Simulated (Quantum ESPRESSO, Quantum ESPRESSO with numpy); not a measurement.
# What limits the mobility in GaN

Aim: how strongly do carriers in GaN couple to the lattice, and what mobility can be expected? The cell was relaxed beforehand at this level; its volume lies 3.5 % under that of the starting entry.

Main program and level: Quantum ESPRESSO 7.5; DFT LDA, scalar-relativistic, plane waves, PseudoDojo norm-conserving pseudopotentials.

## 1. Starting point

The structure is cubic, space group F-43m (No. 216). Conventional cell: a = 4.453 Å, b = 4.453 Å, c = 4.453 Å, α = 90.00°, β = 90.00°, γ = 90.00°. Ga has 4 N at 1.93 Å nearest. Nearest to N lie 4 Ga at 1.93 Å. Farther neighbours and most contacts between anions are not listed.

## 2. Ground state

The self-consistent density of the unstrained cell, on which its band runs build.

The input, scf.in:

```
&CONTROL
  calculation = 'scf'
  prefix      = 'x'
  outdir      = './tmp'
  pseudo_dir  = './pseudo'
  tprnfor     = .true.
  tstress     = .true.
/
&SYSTEM
  ibrav       = 0
  nat         = 2
  ntyp        = 2
  ecutwfc     = 84.0
  occupations = 'fixed'
  nbnd        = 11
/
&ELECTRONS
  conv_thr         = 1.0d-12
  mixing_beta      = 0.7
  electron_maxstep = 100
/
ATOMIC_SPECIES
 Ga     69.7230  Ga.upf
 N      14.0070  N.upf
CELL_PARAMETERS angstrom
     0.000000000    2.226519994    2.226519994
     2.226519994    0.000000000    2.226519994
     2.226519994    2.226519994    0.000000000
ATOMIC_POSITIONS crystal
 Ga     0.000000000   0.000000000   0.000000000
 N      0.750000000   0.750000000   0.750000000
K_POINTS automatic
 10 10 10 0 0 0
```

Launch:

```bash
$ OMP_NUM_THREADS=1 mpirun -n 4 pw.x -nk 4 -in scf.in > scf.out
```

The log of the run:

```text
Program PWSCF v.7.5

     This program is part of the open-source Quantum ESPRESSO suite
     for quantum simulation of materials; please cite
         "P. Giannozzi et al., J. Phys.:Condens. Matter 21 395502 (2009);
         "P. Giannozzi et al., J. Phys.:Condens. Matter 29 465901 (2017);
         "P. Giannozzi et al., J. Chem. Phys. 152 154105 (2020);
     in publications or presentations arising from this work. More details at

     Message from routine setup:
[...]
Total force =     0.000000     Total SCF correction =     0.000000

     Computing stress (Cartesian axis) and pressure

          total   stress  (Ry/bohr**3)                   (kbar)     P=       -0.06
  -0.00000042   0.00000000   0.00000000           -0.06        0.00        0.00
   0.00000000  -0.00000042   0.00000000            0.00       -0.06        0.00
   0.00000000   0.00000000  -0.00000042            0.00        0.00       -0.06

     Writing all to output data dir ./tmp/x.save/ :
     XML data file, charge density, pseudopotentials, collected wavefunctions

   JOB DONE.
[key lines of the parts left out:]
!    total energy              =    -173.54946359 Ry
convergence has been achieved in  14 iterations
```

It took 7.1 s on 4 MPI ranks of Arm Neoverse V1, shared host; peak memory 0.08 GiB.

Numbers from this step:

| Item | Value |
| --- | --- |
| free energy | -2361.2607 eV |
| energy per atom | -1180.6304 eV |
| volume per atom | 11.04 Å³ |
| pressure | -0.006000 GPa |
| gap on the ground-state mesh | 2.009 eV |

At this level the gap is 2.01 eV on the k-mesh of the self-consistent run, which can miss the band edges.

## 3. Effective masses

The curvature is taken from levels at small steps around each extremum, in 13 directions and at two step lengths.

The input, bands.in:

```
&CONTROL
  verbosity = 'high'
  calculation = 'bands'
  prefix      = 'x'
  outdir      = './tmp'
  pseudo_dir  = './pseudo'
/
&SYSTEM
  nbnd = 17
  ibrav       = 0
  nat         = 2
  ntyp        = 2
  ecutwfc     = 84.0
  occupations = 'fixed'
/
&ELECTRONS
  diago_full_acc = .true.
  diago_thr_init = 1.0d-9
  conv_thr         = 1.0d-12
  mixing_beta      = 0.7
  electron_maxstep = 100
/
ATOMIC_SPECIES
 Ga     69.7230  Ga.upf
 N      14.0070  N.upf
CELL_PARAMETERS angstrom
     0.000000000    2.226519994    2.226519994
     2.226519994    0.000000000    2.226519994
     2.226519994    2.226519994    0.000000000
ATOMIC_POSITIONS crystal
 Ga     0.000000000   0.000000000   0.000000000
 N      0.750000000   0.750000000   0.750000000
K_POINTS crystal
 106
   0.000000000  0.000000000  0.000000000 1
   0.000000000  0.002834893  0.002834893 1
   0.002834893  0.000000000  0.002834893 1
   0.002834893  0.002834893  0.000000000 1
   0.002004572  0.002004572  0.004009145 1
  -0.002004572  0.002004572  0.000000000 1
   0.002004572  0.004009145  0.002004572 1
  -0.002004572  0.000000000  0.002004572 1
      [... 98 more points cut here ...]
```

Launch:

```bash
$ OMP_NUM_THREADS=1 mpirun -n 4 pw.x -nk 4 -in bands.in > bands.out
```

The log of the run:

```text
[banner, memory and clock lines left out]
Program PWSCF v.7.5

     Atomic positions and unit cell read from directory:
     ./tmp/x.save/

     Message from routine setup:
     using ibrav=0 with symmetry is DISCOURAGED, use correct ibrav instead

     G-vector sticks info

     bravais-lattice index     =            0
     lattice parameter (alat)  =       5.9503  a.u.
     unit-cell volume          =     148.9726 (a.u.)^3
     number of atoms/cell      =            2
     number of atomic types    =            2
     number of electrons       =        18.00
[...]
k = 0.0040-0.0000 0.0000 (  1917 PWs)   bands (ev):

    -5.2859  -2.8733  -2.8733  -2.8733  -2.5254  -2.5254  10.8135  10.8145
[...]
29.7750

          k =-0.0000 0.0040 0.0000 (  1917 PWs)   bands (ev):

[...]
29.7750

          k = 0.0000-0.0000 0.0040 (  1917 PWs)   bands (ev):

[...]
29.7750

     [... levels at further points cut ...]
          k = 0.0087-0.0087-0.0087 (  1917 PWs)   bands (ev):

    -5.2841  -2.8731  -2.8731  -2.8728  -2.5254  -2.5254  10.7920  10.8130
    10.8130  12.8429  21.1912  21.2033  21.2033  28.6113  29.7199  29.7199
    29.7648

     XML data file, pseudopotentials, collected wavefunctions
```

The job ended after 9.6 s (4 MPI ranks; peak memory 0.09 GiB; 38 s of CPU time).

This step gave:

```yaml
gap: 2.009 eV
least_direct_gap_at_the_extrema: 2.009 eV
```

Principal masses from central differences at 0.008 and 0.03 1/Å; none where several bands meet, where no mass tensor could be fitted or where the gap at the point is too small for a parabola; 0.04 and 0.08 1/Å away from Γ, extrapolated to zero step, since the plane-wave count jumps with k. Band extrema:

| band | point | k1 | k2 | k3 | valleys in the zone | degeneracy | E - E_VBM (eV) | direct gap there (eV) | m1 (m_e) | m2 (m_e) | m3 (m_e) | DOS mass of one valley (m_e) | conductivity mass (m_e) | non-parabolicity (1/eV) |
| --- | --- | --- | --- | --- | --- | --- | --- | --- | --- | --- | --- | --- | --- | --- |
| conduction | Γ | 0 | 0 | 0 | 1 | 1 | 2.009 | 2.009 | 0.181 | 0.181 | 0.181 | 0.181 | 0.181 | - |
| valence | Γ | 0 | 0 | 0 | 1 | 3 | 0 | 2.009 | - | - | - | - | - | - |

The refined gap is 2.009 eV, within a few meV of the value on the ground-state mesh. The valence top is threefold here, which spin–orbit coupling would split.

## 4. Deformation potentials

Levels of different cells share no zero. Differences between bands need none; single edges are taken against the potential at the nuclei.

This step: DFT LDA, scalar-relativistic, plane waves, PseudoDojo norm-conserving pseudopotentials (Quantum ESPRESSO with numpy post-processing).

Numbers from this step:

| Quantity | Value |
| --- | --- |
| bulk modulus | 203.4 GPa |
| conduction volume potential | -6.381 eV, from the electrostatic potential at the nuclei |
| valence volume potential | 0.253 eV, from the electrostatic potential at the nuclei |
| C11 | 290 GPa |
| C12 | 159.4 GPa |
| C44 | 160.7 GPa |
| shear deformation potential b | -1.603 eV (Bir-Pikus, valence band at Γ) |
| shear deformation potential d | -3.932 eV (Bir-Pikus, valence band at Γ) |
| effective acoustic potentials | 6.38, 5.55 eV, electrons and holes, as the scattering model takes them: the volume part, with a shear part where a uniaxial potential or b and d were obtained; below cubic symmetry the r.m.s. over the strain directions that were run, each counted once |
| volume deformation potential of the gap | -6.634 eV, dE_gap/dlnV |
| pressure coefficient of the gap | 32.6 meV/GPa |

Central differences at +-0.01; hydro per unit volume strain; trig: xy = yz = xz; mean over a degenerate set; potential at the nuclei: smooth potential under a Gaussian of 0.2 Å, mean over atoms; neither reference gives absolute potentials. Deformation, by row:

| strain | band | point | kx (Å⁻¹) | ky (Å⁻¹) | kz (Å⁻¹) | dE/d(strain), from the electrostatic potential at the nuclei (eV) | the same from the deepest semicore band (eV) | lowest branch less the mean (eV) | highest branch less the mean (eV) |
| --- | --- | --- | --- | --- | --- | --- | --- | --- | --- |
| hydro | conduction | Γ | 0 | 0 | 0 | -6.381 | - | - | - |
| hydro | valence | Γ | 0 | 0 | 0 | 0.253 | - | 0 | 0 |
| zz | conduction | Γ | 0 | 0 | 0 | -6.384 | - | - | - |
| zz | valence | Γ | 0 | 0 | 0 | 0.256 | - | -3.206 | 1.603 |
| trig | conduction | Γ | 0 | 0 | 0 | -0.123 | - | - | - |
| trig | valence | Γ | 0 | 0 | 0 | 0.003 | - | -13.62 | 6.81 |

One per cent more volume, by uniform scaling, moves the gap of 2.01 eV by -66 meV.

## 5. Zone-centre phonons and dielectric response

Polar scattering is set by the two dielectric constants and the longitudinal optical modes, which linear response at the zone centre gives.

This step: DFT LDA, scalar-relativistic, plane waves, PseudoDojo norm-conserving pseudopotentials (Quantum ESPRESSO 7.5).

The input, ph.in:

```
phonons
&INPUTPH
  prefix = 'x'
  outdir = './tmp'
  fildyn = 'g.dyn'
  tr2_ph = 1.0d-16
  epsil  = .true.
/
0.000000000 0.000000000 0.000000000
```

scf.in is that of step 2.

Launch:

```bash
$ OMP_NUM_THREADS=1 mpirun -n 4 ph.x -nk 4 -in ph.in > ph.out
```

The log of the run:

```text
[banner, memory and clock lines left out]
Program PHONON v.7.5

     ./tmp/x.save/

     IMPORTANT: XC functional enforced from input :
     Exchange-correlation= PW
                           (   1   4   0   0   0   0   0)
     Any further DFT definition will be discarded
     Please, verify this is what you really want

     G-vector sticks info

     Reading collected, re-writing distributed wavefunctions in ./tmp/

     Number and degeneracy of irreps per q-point
       N         xq(1)         xq(2)         xq(3)   N irreps
[...]
freq (    1) =       0.122540 [THz] =       4.087501 [cm-1]
     freq (    2) =       0.122540 [THz] =       4.087501 [cm-1]
     freq (    3) =       0.122540 [THz] =       4.087501 [cm-1]
     freq (    4) =      16.602690 [THz] =     553.806112 [cm-1]
     freq (    5) =      16.602690 [THz] =     553.806112 [cm-1]
     freq (    6) =      16.602690 [THz] =     553.806112 [cm-1]
 **************************************************************************

     Mode symmetry, T_d (-43m)  point group:

     freq (   1-   3) =          4.1  [cm-1]   --> T_2  G_15 P_4   I+R
     freq (   4-   6) =        553.8  [cm-1]   --> T_2  G_15 P_4   I+R
```

Elapsed: 2 min, on 4 MPI ranks; peak memory 0.27 GiB.

This step gave:

| Quantity | Value |
| --- | --- |
| Γ frequencies | 4.09, 4.09, 4.09, 553.8, 553.8, 553.8 cm⁻¹ (negative: imaginary), no sum rule, no LO-TO term |
| Γ symmetry | T_2 G_15 P_4 I+R, T_2 G_15 P_4 I+R, T_2 G_15 P_4 I+R, T_2 G_15 P_4 I+R, T_2 G_15 P_4 I+R, T_2 G_15 P_4 I+R |

ε∞:

```
5.79 0.00 0.00
0.00 5.79 0.00
0.00 0.00 5.79
```

Born charge (rows field, columns displacement), before the sum rule (e), principal values of the symmetric part by kind of site:

| atom | atoms with these values | low | middle | high | mean |
| --- | --- | --- | --- | --- | --- |
| Ga1 | 1 | 2.65 | 2.65 | 2.65 | 2.65 |
| N2 | 1 | -2.65 | -2.65 | -2.65 | -2.65 |

In full for N2:

```
-2.65  0.00  0.00
 0.00 -2.65  0.00
 0.00  0.00 -2.65
```

Normalised displacements of the dynamical-matrix file; no sum rule. Modes at Γ, with each element's share of the kinetic energy:

| mode | frequency (cm⁻¹) | symmetry | Ga % | N % |
| --- | --- | --- | --- | --- |
| 1 | 4.1 | T_2 G_15 P_4 I+R | 83 | 17 |
| 2 | 4.1 | T_2 G_15 P_4 I+R | 83 | 17 |
| 3 | 4.1 | T_2 G_15 P_4 I+R | 83 | 17 |
| 4 | 553.8 | T_2 G_15 P_4 I+R | 17 | 83 |
| 5 | 553.8 | T_2 G_15 P_4 I+R | 17 | 83 |
| 6 | 553.8 | T_2 G_15 P_4 I+R | 17 | 83 |

Displacements in mode 5 (553.8 cm⁻¹), the largest set to 1:
```
Ga1  0.12  0.20  0.00
N2  -0.57 -1.00  0.00
```

The ε∞ is isotropic, 5.79. Mean Born charge (rows field, columns displacement), before the sum rule: Ga1 2.65, N2 -2.65 e.

## 6. dynmat.x

The dynamical matrix is diagonalised with the sum rule, and the modes' dipoles give the ionic part of the static constant.

The input, dynmat.in:

```
&INPUT
  fildyn = 'g.dyn'
  asr    = 'simple'
  fileig = 'dynmat.eig'
  lperm  = .true.
/
```

Launch:

```bash
$ dynmat.x -in dynmat.in > dynmat.out
```

The log of the run:

```text
[banner, memory and clock lines left out]
Program DYNMAT v.7.5

     Reading Dynamical Matrix from file g.dyn
     ...Force constants read
     ...epsilon and Z* read
     A direction for q was not specified:TO-LO splitting will be absent

     Polarizability (A^3 units)
     multiply by 0.384959 for Clausius-Mossotti correction
         8.419985   -0.000000   -0.000000
        -0.000000    8.419985   -0.000000
        -0.000000   -0.000000    8.419985

     IR activities are in (D/A)^2/amu units

# mode   [cm-1]    [THz]      IR
    1     -0.00   -0.0000    0.0000
    2     -0.00   -0.0000    0.0000
    3     -0.00   -0.0000    0.0000
    4    553.81   16.6028   13.8550
    5    553.81   16.6028   13.8550
    6    553.81   16.6028   13.8550

Electronic dielectric permittivity tensor (relative, adimensional)
[...]
... with zone-center polar mode contributions
[...]
0.000000   10.157502    0.000000
         0.000000    0.000000   10.157502
```

Wall time 0.45 s (1 thread); peak memory 0.27 GiB.

Numbers from this step:

| Quantity | Value |
| --- | --- |
| frequencies | 0, 0, 0, 553.8, 553.8, 553.8 cm⁻¹ |

Unit eigenvectors of the mass-weighted matrix after the sum rule; no LO-TO term. Modes at Γ, with each element's share of the kinetic energy:

| mode | frequency (cm⁻¹) | symmetry | Ga % | N % |
| --- | --- | --- | --- | --- |
| 1 | 0.0 | T_2 G_15 P_4 I+R | 83 | 17 |
| 2 | 0.0 | T_2 G_15 P_4 I+R | 83 | 17 |
| 3 | 0.0 | T_2 G_15 P_4 I+R | 83 | 17 |
| 4 | 553.8 | T_2 G_15 P_4 I+R | 17 | 83 |
| 5 | 553.8 | T_2 G_15 P_4 I+R | 17 | 83 |
| 6 | 553.8 | T_2 G_15 P_4 I+R | 17 | 83 |

Each mode apart, no LO-TO term. Infrared lines, with heights relative to the strongest:

| position (cm⁻¹) | lines merged | label | IR intensity, relative |
| --- | --- | --- | --- |
| 554 | 3 | T_2 G_15 P_4 I+R | 100 |

ε₀ (ions relaxed, fixed cell):

```
10.16  0.00  0.00
 0.00 10.16  0.00
 0.00  0.00 10.16
```

The highest mode in this list at Γ, 553.8 cm⁻¹, is mostly motion of N (83 % of the kinetic energy). The strongest infrared line lies at 554 cm⁻¹ (T_2 G_15 P_4 I+R).

## 7. Zone-centre modes with the field of longitudinal waves

The input, dynmat.in:

```
&INPUT
  fildyn = 'g.dyn'
  asr    = 'simple'
  fileig = 'dynmat.eig'
  q(1)   = 1.0
  q(2)   = 0.0
  q(3)   = 0.0
/
```

Launch:

```bash
$ dynmat.x -in dynmat.in > dynmat.out
```

The log of the run:

```text
[banner, memory and clock lines left out]
Program DYNMAT v.7.5

     Reading Dynamical Matrix from file g.dyn
     ...Force constants read
     ...epsilon and Z* read

     Polarizability (A^3 units)
     multiply by 0.384959 for Clausius-Mossotti correction
         8.419985   -0.000000   -0.000000
        -0.000000    8.419985   -0.000000
        -0.000000   -0.000000    8.419985

     IR activities are in (D/A)^2/amu units

# mode   [cm-1]    [THz]      IR
    1     -0.00   -0.0000    0.0000
    2     -0.00   -0.0000    0.0000
    3      0.00    0.0000    0.0000
    4    553.81   16.6028   13.8550
    5    553.81   16.6028   13.8550
    6    733.33   21.9847   13.8550
```

Elapsed: 0.45 s, on 1 thread; peak memory 0.27 GiB.

This step gave:

```yaml
frequencies: 0, 0, 0, 553.8, 553.8, 733.3 cm⁻¹
```

(Part 1 of 2 ends here.)

[Launcher and loader lines and one remark on files are left out of these logs.]

[Logs are printed without paths, hosts, clocks, repeated set-up lines and the standing remarks that a program may print on its own settings, such as how far it seeks lower states.]

[Hosts, paths, dates, database ids (printed as entryN), source tags and the programs' standing remarks are cut or masked in the printed files.]
